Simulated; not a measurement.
# Charge state 0 of V_F in YOF (R-3m), part 2 of 3

Aim: the structure, spin and electronic states of V_F in YOF (R-3m) with charge 0. The model is a cell of 36 host atoms with 1 F taken out.

Plane-wave PAW DFT, PBEsol; relaxation and single points of a defect supercell.

So far: The starting structure; Relaxation, PBEsol.

## 3. Single point on the relaxed structure

Level of this step: plane-wave PAW DFT, PBEsol; single point of a neutral defect supercell on the structure relaxed with PBEsol.

Defect states can disperse in a cell of this size, so the energy is taken again at a 2×2×2 shifted mesh, on the relaxed structure. This run also reports how far each state near the gap is spread, and the spin density at the nuclei.

The sampling is now a 2×2×2 shifted mesh.

q0_M1.point/input.yaml

```yaml
crystal:
  checkpoint: "../q0_M1.relax.run"
  host: checkpoint
basis:
  ecutwfc: 420
  xc_grid: 2
hamiltonian:
  xc: pbesol
kpoints:
  mp_grid: { grid: [2, 2, 2], shift: [0.5, 0.5, 0.5] }
magnetization:
  spin_polarized: true
  initial_magnetization: 1
  spin_locking: { lock_magnetization: hard }
scf:
  occupations: { method: fermi_dirac, width: 0.01 }
  max_iter: 60
output:
  forces: true
  eigenvalues: true
  charged_corrections:
    epsilon: [3.57, 3.57, 3.31]
    static_epsilon: [13.25, 13.25, 12.58]
    defect_position: [0.434739, 0.623159, 0.391566]
  eigenstates: { localisation: true }
  populations: true
  efg: {}
  band_densities: [{ bands: [v1, v1] }, { bands: [c1, c1] }]
  write_density: true
  write_potential: true
  volumetric_format: npy
  elf: true
checkpoint:
  read: "../q0_M1.relax.run"
  write: "../q0_M1.point.run"
  compress: false
  write_wavefunctions: false
  write_every: 100000
```

Started as:

```
dft run input.yaml --threads 2 --pin off --max-ram 3768MiB --backend cpu --events-out ev --progress --plain --runs-dir out
```

Numbers of over 12 decimals in the logs are rounded to 6 here.

What it wrote:

```text
[...]
crystal.checkpoint: the structure is that of <dir>, a `relax` run, at its step 7: its result, under pbesol at a charge of 0 e; 35 atoms read, 0 with a starting moment; crystal.structure_sha256 for this input is
Y: output.efg is read without spin–orbit coupling, which moves field gradients at and beside such atoms by some per cent and up to a factor of two; PAW files take it under magnetization.noncollinear and magnetization.spin_orbit
[...]
Crystal: 35 atoms, lattice volume = 464.305 Å³
Basis set: ecut = 420 eV, 9063 PW (Γ), exchange–correlation on 108×160×90 points (8 copies of the dense FFT grid, shifted against one another)
Bands: 176, of which v1, the nominal top of the filled ones, is band 141 counted from 1 (140 counted from 0)
Symmetry: 1 space group operations
[...]
k-points: 4 of 8 (time reversal used)
[...]
Starting moments: Σ|m| = 1 μB on 35 of 35 sites; this step starts from the density that it was given
[...]
iter 1 solved again at ethr=9.40e-6 eV; its pass at ethr=3.10e-3 eV (dr2=2.64e-2 eV) is discarded
[...]
SCF iter   9: F=-61149.932639 eV  HF=-61149.932639 eV  |F-HF|=2.43e-9  |Δ(HF+E_count)|=   1.38e-8  Δρ=8.49e-7 (↑8.12e-7 ↓8.49e-7)  dr2=1.41e-8  dr2_m=7.94e-11  M=1.000 μB ∫|m|=1.016 μB  ethr=3.56e-11  ⟨swp⟩=9.1  Hψ=7053  notcnv=0
SCF 1 converged in 9 iterations: F = -61149.932639 eV  dr2 = 1.41e-8
[...]
SCF converged after 9 iterations
Stability checked in part: among states of this total moment the steps that led to this state did not find it unstable. No probe was made; neither looks for a lower state of another moment (fixed_total_moment; see scf.lower_state_search)
Magnetization: 1.0000 μB (141.0000 up, 140.0000 down)
Absolute magnetization: 1.0163 μB (∫|ρ↑−ρ↓|, with the PAW one-centre terms)
[...]
Per-site moments (μB) at R_I (Å): [(0.00147369, 0.923466), (0.000816725, 0.921479), (0.000850947, 0.918853), [... 32 left out ...]
Free energy (F): -61149.932639 eV
[...]
Internal energy: -61149.932639 eV  (E = F + TS)
E sigma→0 (E₀):  -61149.932639 eV
Fermi energy:    12.480960 (↑ 12.529097, ↓ 10.551694) eV
[...]
--- Forces (eV/Å), atoms counted from 1 ---
  atom   1  Y     -0.11388860    -0.03892189     0.05989746
  atom   2  Y      0.14784523     0.05874817    -0.04854048
  [... 5 atoms left out ...]
  atom   8  Y      0.07988720     0.10357445    -0.10571334
  [... 1 atom left out ...]
  atom  10  O      0.29965816    -0.03095294     0.05651323
  [... 1 atom left out ...]
  atom  12  Y     -0.09081706     0.08508798     0.05474491
  [... 2 atoms left out ...]
  atom  15  O     -0.02862908     0.05140810    -0.11030653
  [... 1 atom left out ...]
  atom  17  F     -0.04748674     0.00523263     0.02968563
  [... 6 atoms left out ...]
  atom  24  Y     -0.26140335    -0.11163600     0.12743713
  [... 2 atoms left out ...]
  atom  27  O      0.07062296     0.20501746    -0.05960397
  [... 1 atom left out ...]
  atom  29  F     -0.01957500     0.04372500     0.01142988
  atom  30  Y      0.03480882    -0.10264476     0.04077886
  [... 4 atoms left out ...]
  atom  35  F     -0.05968798     0.03776111     0.03316800
  max |Σ_I F_I| component: 4.90e-6 eV/Å
--- PAW observables at the nuclei: V_zz in 10²¹ V/m², potentials from the cell's mean, atoms counted from 1 ---
  [... 14 lines on atoms farther from the defect left out ...]
  atom   8  Y  V_zz =    +3.999118   η = 0.2832   by run symmetry: allowed
            electrostatic potential = -5716.402515 V   contact ρ = 443148.009124 e/Å³   contact ρ_s (e/Å³): all electrons +1.248569, valence +1.252314
  [... 2 lines on atoms farther from the defect left out ...]
  atom  10  O  V_zz =    +0.632794   η = 0.0533   by run symmetry: allowed
[...]
atom  12  Y  V_zz =    +2.312003   η = 0.6841   by run symmetry: allowed
[...]
atom  15  O  V_zz =    +0.520268   η = 0.5520   by run symmetry: allowed
[...]
atom  17  F  V_zz =    +1.204061   η = 0.6858   by run symmetry: allowed
[...]
atom  24  Y  V_zz =    +2.121377   η = 0.2311   by run symmetry: allowed
[...]
atom  27  O  V_zz =    +0.604597   η = 0.1454   by run symmetry: allowed
[...]
atom  29  F  V_zz =    +1.207869   η = 0.5406   by run symmetry: allowed
[...]
atom  30  Y  V_zz =    +2.504670   η = 0.7550   by run symmetry: allowed
[...]
atom  35  F  V_zz =    +1.321002   η = 0.6831   by run symmetry: allowed
[...]
--- Band table (eV; the first three rows and the last of 8) ---
[...]
[... further k-points left out ...]
--- Löwdin populations: 35 sites ---
  site symbol       q [e]    m [muB]
     0      Y      9.8349     0.0068
     1      Y      9.8334     0.0050
  [... 5 atoms left out ...]
     7      Y      9.9193     0.1728
  [... 1 atom left out ...]
     9      O      6.6462     0.0201
  [... 1 atom left out ...]
    11      Y      9.9452     0.2009
  [... 2 atoms left out ...]
    14      O      6.6441     0.0085
  [... 1 atom left out ...]
    16      F      7.4406     0.0084
  [... 6 atoms left out ...]
    23      Y      9.9405     0.1879
  [... 2 atoms left out ...]
    26      O      6.6455     0.0080
  [... 1 atom left out ...]
    28      F      7.4419     0.0084
    29      Y      9.9421     0.1965
  [... 4 atoms left out ...]
    34      F      7.4397     0.0086
  spilling = 0.003278 (of n_electrons = 281.000000)
--- Band densities, each state counted as filled ---
  window                                       electrons  max residual (eV)  cut levels
  bands: [v1, v1]                    1.000000 + 1.000000             3.9e-4           0
  bands: [c1, c1]                    1.000000 + 1.000000             3.2e-4           0
```

Run time: 82 s. Hardware: 2 threads of Arm Neoverse V2, shared host; peak memory 1.4 GiB; 2.7 min of CPU time.

Under PBEsol at a 2×2×2 shifted mesh the largest force component on this structure is 0.30 eV/Å, so it isn't at rest in these settings.

States next to the filling edge at the first k-point, on the run's own zero (eigenstates.tsv). The participation number counts the atoms that a state is spread over, of 35; bands count from 0.

| spin | band | energy (eV) | occupation | participation | largest share on | share |
| --- | --- | --- | --- | --- | --- | --- |
| down | 134 | 7.728 | 1.00 | 12.1 | O9 | 0.14 |
| down | 135 | 7.779 | 1.00 | 14.2 | O33 | 0.12 |
| down | 136 | 7.800 | 1.00 | 13.2 | O3 | 0.14 |
| down | 137 | 7.822 | 1.00 | 11.8 | O14 | 0.16 |
| down | 138 | 7.851 | 1.00 | 14.6 | O32 | 0.11 |
| down | 139 | 8.015 | 1.00 | 14.7 | O33 | 0.09 |
| down | 140 | 13.052 | 0.00 | 16.2 | Y12 | 0.11 |
| down | 141 | 13.289 | 0.00 | 29.0 | Y8 | 0.06 |
| down | 142 | 13.666 | 0.00 | 27.9 | Y7 | 0.07 |
| down | 143 | 13.684 | 0.00 | 28.2 | Y2 | 0.06 |
| down | 144 | 13.787 | 0.00 | 27.0 | Y13 | 0.07 |
| up | 135 | 7.769 | 1.00 | 14.2 | O26 | 0.12 |
| up | 136 | 7.792 | 1.00 | 13.4 | O3 | 0.13 |
| up | 137 | 7.813 | 1.00 | 11.3 | O14 | 0.17 |
| up | 138 | 7.839 | 1.00 | 14.5 | O32 | 0.11 |
| up | 139 | 8.005 | 1.00 | 14.7 | O21 | 0.09 |
| up | 140 | 11.886 | 1.00 | 11.5 | Y12 | 0.13 |
| up | 141 | 13.215 | 0.00 | 29.0 | Y8 | 0.05 |
| up | 142 | 13.624 | 0.00 | 27.7 | Y12 | 0.06 |
| up | 143 | 13.649 | 0.00 | 28.2 | Y7 | 0.05 |
| up | 144 | 13.740 | 0.00 | 25.8 | Y2 | 0.07 |
| up | 145 | 13.790 | 0.00 | 26.9 | Y19 | 0.06 |

Under PBEsol at the first k-point of a 2×2×2 shifted mesh, the highest filled state is spin up, spread over 11 of 35 atoms, and the lowest empty one, 1.17 eV above it, is spin down, spread over 16 of 35 atoms.

Löwdin populations of the atoms near the centre, and their excess over far atoms of the same element, which can also hold differences between inequivalent host sites (the log counts sites from 0):

| atom | distance from the centre (Å) | electrons | excess |
| --- | --- | --- | --- |
| Y30 | 2.41 | 9.942 | 0.107 |
| Y12 | 2.42 | 9.945 | 0.110 |
| Y8 | 2.43 | 9.919 | 0.084 |
| Y24 | 2.45 | 9.940 | 0.105 |
| F35 | 2.50 | 7.440 | -0.002 |
| F17 | 2.52 | 7.441 | -0.001 |
| F29 | 2.53 | 7.442 | 0.000 |
| O27 | 2.67 | 6.645 | -0.007 |

The atoms' spheres hold 0.22 of the 1 μB, none over 0.04 μB.

Contact couplings A = (2/3) μ0 ge μB gN μN ρs / (2S h), for each element's most abundant magnetic isotope:

| atom | isotope | distance from the centre (Å) | contact spin density (e/Å³) | A (MHz) |
| --- | --- | --- | --- | --- |
| F35 | 19F | 2.50 | 0.329 | 205.4 |
| F29 | 19F | 2.53 | 0.313 | 195.3 |
| F17 | 19F | 2.52 | 0.305 | 190.1 |
| Y8 | 89Y | 2.43 | 1.25 | -40.7 |
| Y12 | 89Y | 2.42 | 1.02 | -33.1 |
| Y30 | 89Y | 2.41 | 0.987 | -32.2 |
| Y24 | 89Y | 2.45 | 0.901 | -29.4 |
| O10 | 17O | 2.67 | 0.260 | -23.4 |
| O33 | 17O | 4.64 | 0.189 | -17.0 |
| O15 | 17O | 2.68 | 0.169 | -15.1 |

Spin density in the bc plane at fractional x = 0.435, through the centre, with atoms of Y and F within 0.45 Å of it.

Ten even steps from '0' (0.000 e/Å³) to '9' (0.080 e/Å³), each cell a mean:
```
00000000000000000000000000000000
00000000000000000000000000000000
00000000000000000000000000000000
00000000000000000000000000000000
00000000000000000110000000000000
00000000000000000000000000000000
00000000000000000132100000000000
00000000000000001355421000000000
00000000000000012467642100000000
00000000000000013578864210000000
00000000000000013589986420000000
00000000000000012579997520000000
00000000000000001368887520000000
00000000000000000135665310000000
00000000000000000012343200000000
00000000000000000001121100000000
00000000000000000000000000000000
00000000000000000000000000000000
```
Columns run along b (11.3 Å), rows up along c (6.6 Å). Atoms in or near the plane, at fractional coordinates: Y at (0.25, 0.78), F at (0.29, 0.39), Y at (0.58, 0.78), Y at (0.91, 0.78), F at (0.96, 0.39).

Valence density in the bc plane at fractional x = 0.435, through the centre, with atoms of Y and F within 0.45 Å of it. It is the smooth field of the valence electrons, not physical close to the nuclei.

Ten steps, logarithmic in the rise over the least value, from '0' (0 e/Å³) to '9' (12 e/Å³), each cell a mean:
```
00001121100000012211000000122100
00001233210000023432000001233310
00002466531000135664200001356541
11112567652111135776411111467753
21212467753122125676421211367764
22322246643233223565422332245653
12332123332233321233212332123332
11222111221123321111111232111221
11111012442111110000000111112443
41000024786310000000000000013687
63100025898520000000000000014799
63100014798521000000000000013689
42111112465421111100000111111356
21122221122211222210000112221122
00123332100001233310000123332100
00123432100001244321000013443100
00012332100000234321000012333100
00001222100000122221000001222100
```
Columns run along b (11.3 Å), rows up along c (6.6 Å). Atoms in or near the plane, at fractional coordinates: Y at (0.25, 0.78), F at (0.29, 0.39), Y at (0.58, 0.78), Y at (0.91, 0.78), F at (0.96, 0.39).

Electrostatic potential energy in the bc plane at fractional x = 0.435, through the centre, with atoms of Y and F within 0.45 Å of it. With pseudopotentials it is smooth inside the atoms' cores, unlike the true potential.

Values in eV, 10 rows by 16 columns, each cell a mean:
```
 13  12   7   2   8  12  12   9   2   5  11  13  10   4   4  10
 11  11  -6 -30 -15   8  12   3 -26 -24   4  12   8 -17 -28  -4
  9  11  -3 -33 -29   4  12   5 -25 -34  -5  11   9 -15 -36 -18
 10  12   9  -5  -8   7  11  11   1  -9   3  11  11   5 -10  -3
 12  13  13  11   8  11  13  13  12  10  11  13  13  12   9   8
  6  12  12   8 -27  -5  12  12  13  13  13  13  12  12  -4 -27
  1  10   8   9 -18 -12  11   9  11  13  13  12   9   9   4 -24
 12  10   7  10  11  11  11   8   9  13  13  12   9   8  11  11
 12  12   9  10  13  12  12  10   8  13  13  13  11   8  12  13
 13  13  12  12  13  13  13  12  11  13  13  13  13  11  12  13
```
Columns run along b (11.3 Å; values clipped at the 3rd and 97th percentile), rows up along c (6.6 Å). Atoms in or near the plane, at fractional coordinates: Y at (0.25, 0.78), F at (0.29, 0.39), Y at (0.58, 0.78), Y at (0.91, 0.78), F at (0.96, 0.39).

(Part 2 of 3 ends here.)

[Logs are printed without paths, hosts, clocks, repeated set-up lines and the standing remarks that a program may print on its own settings, such as how far it seeks lower states.]

[Hosts, paths, dates, database ids (printed as entryN), source tags and the programs' standing remarks are cut or masked in the printed files.]

[A defect's name tells the site on which it was built; relaxed atoms can leave that site.]

[For some hosts the program warned that the k-mesh of the response run may be too coarse for force constants and the static dielectric constant; such warnings are not shown here.]
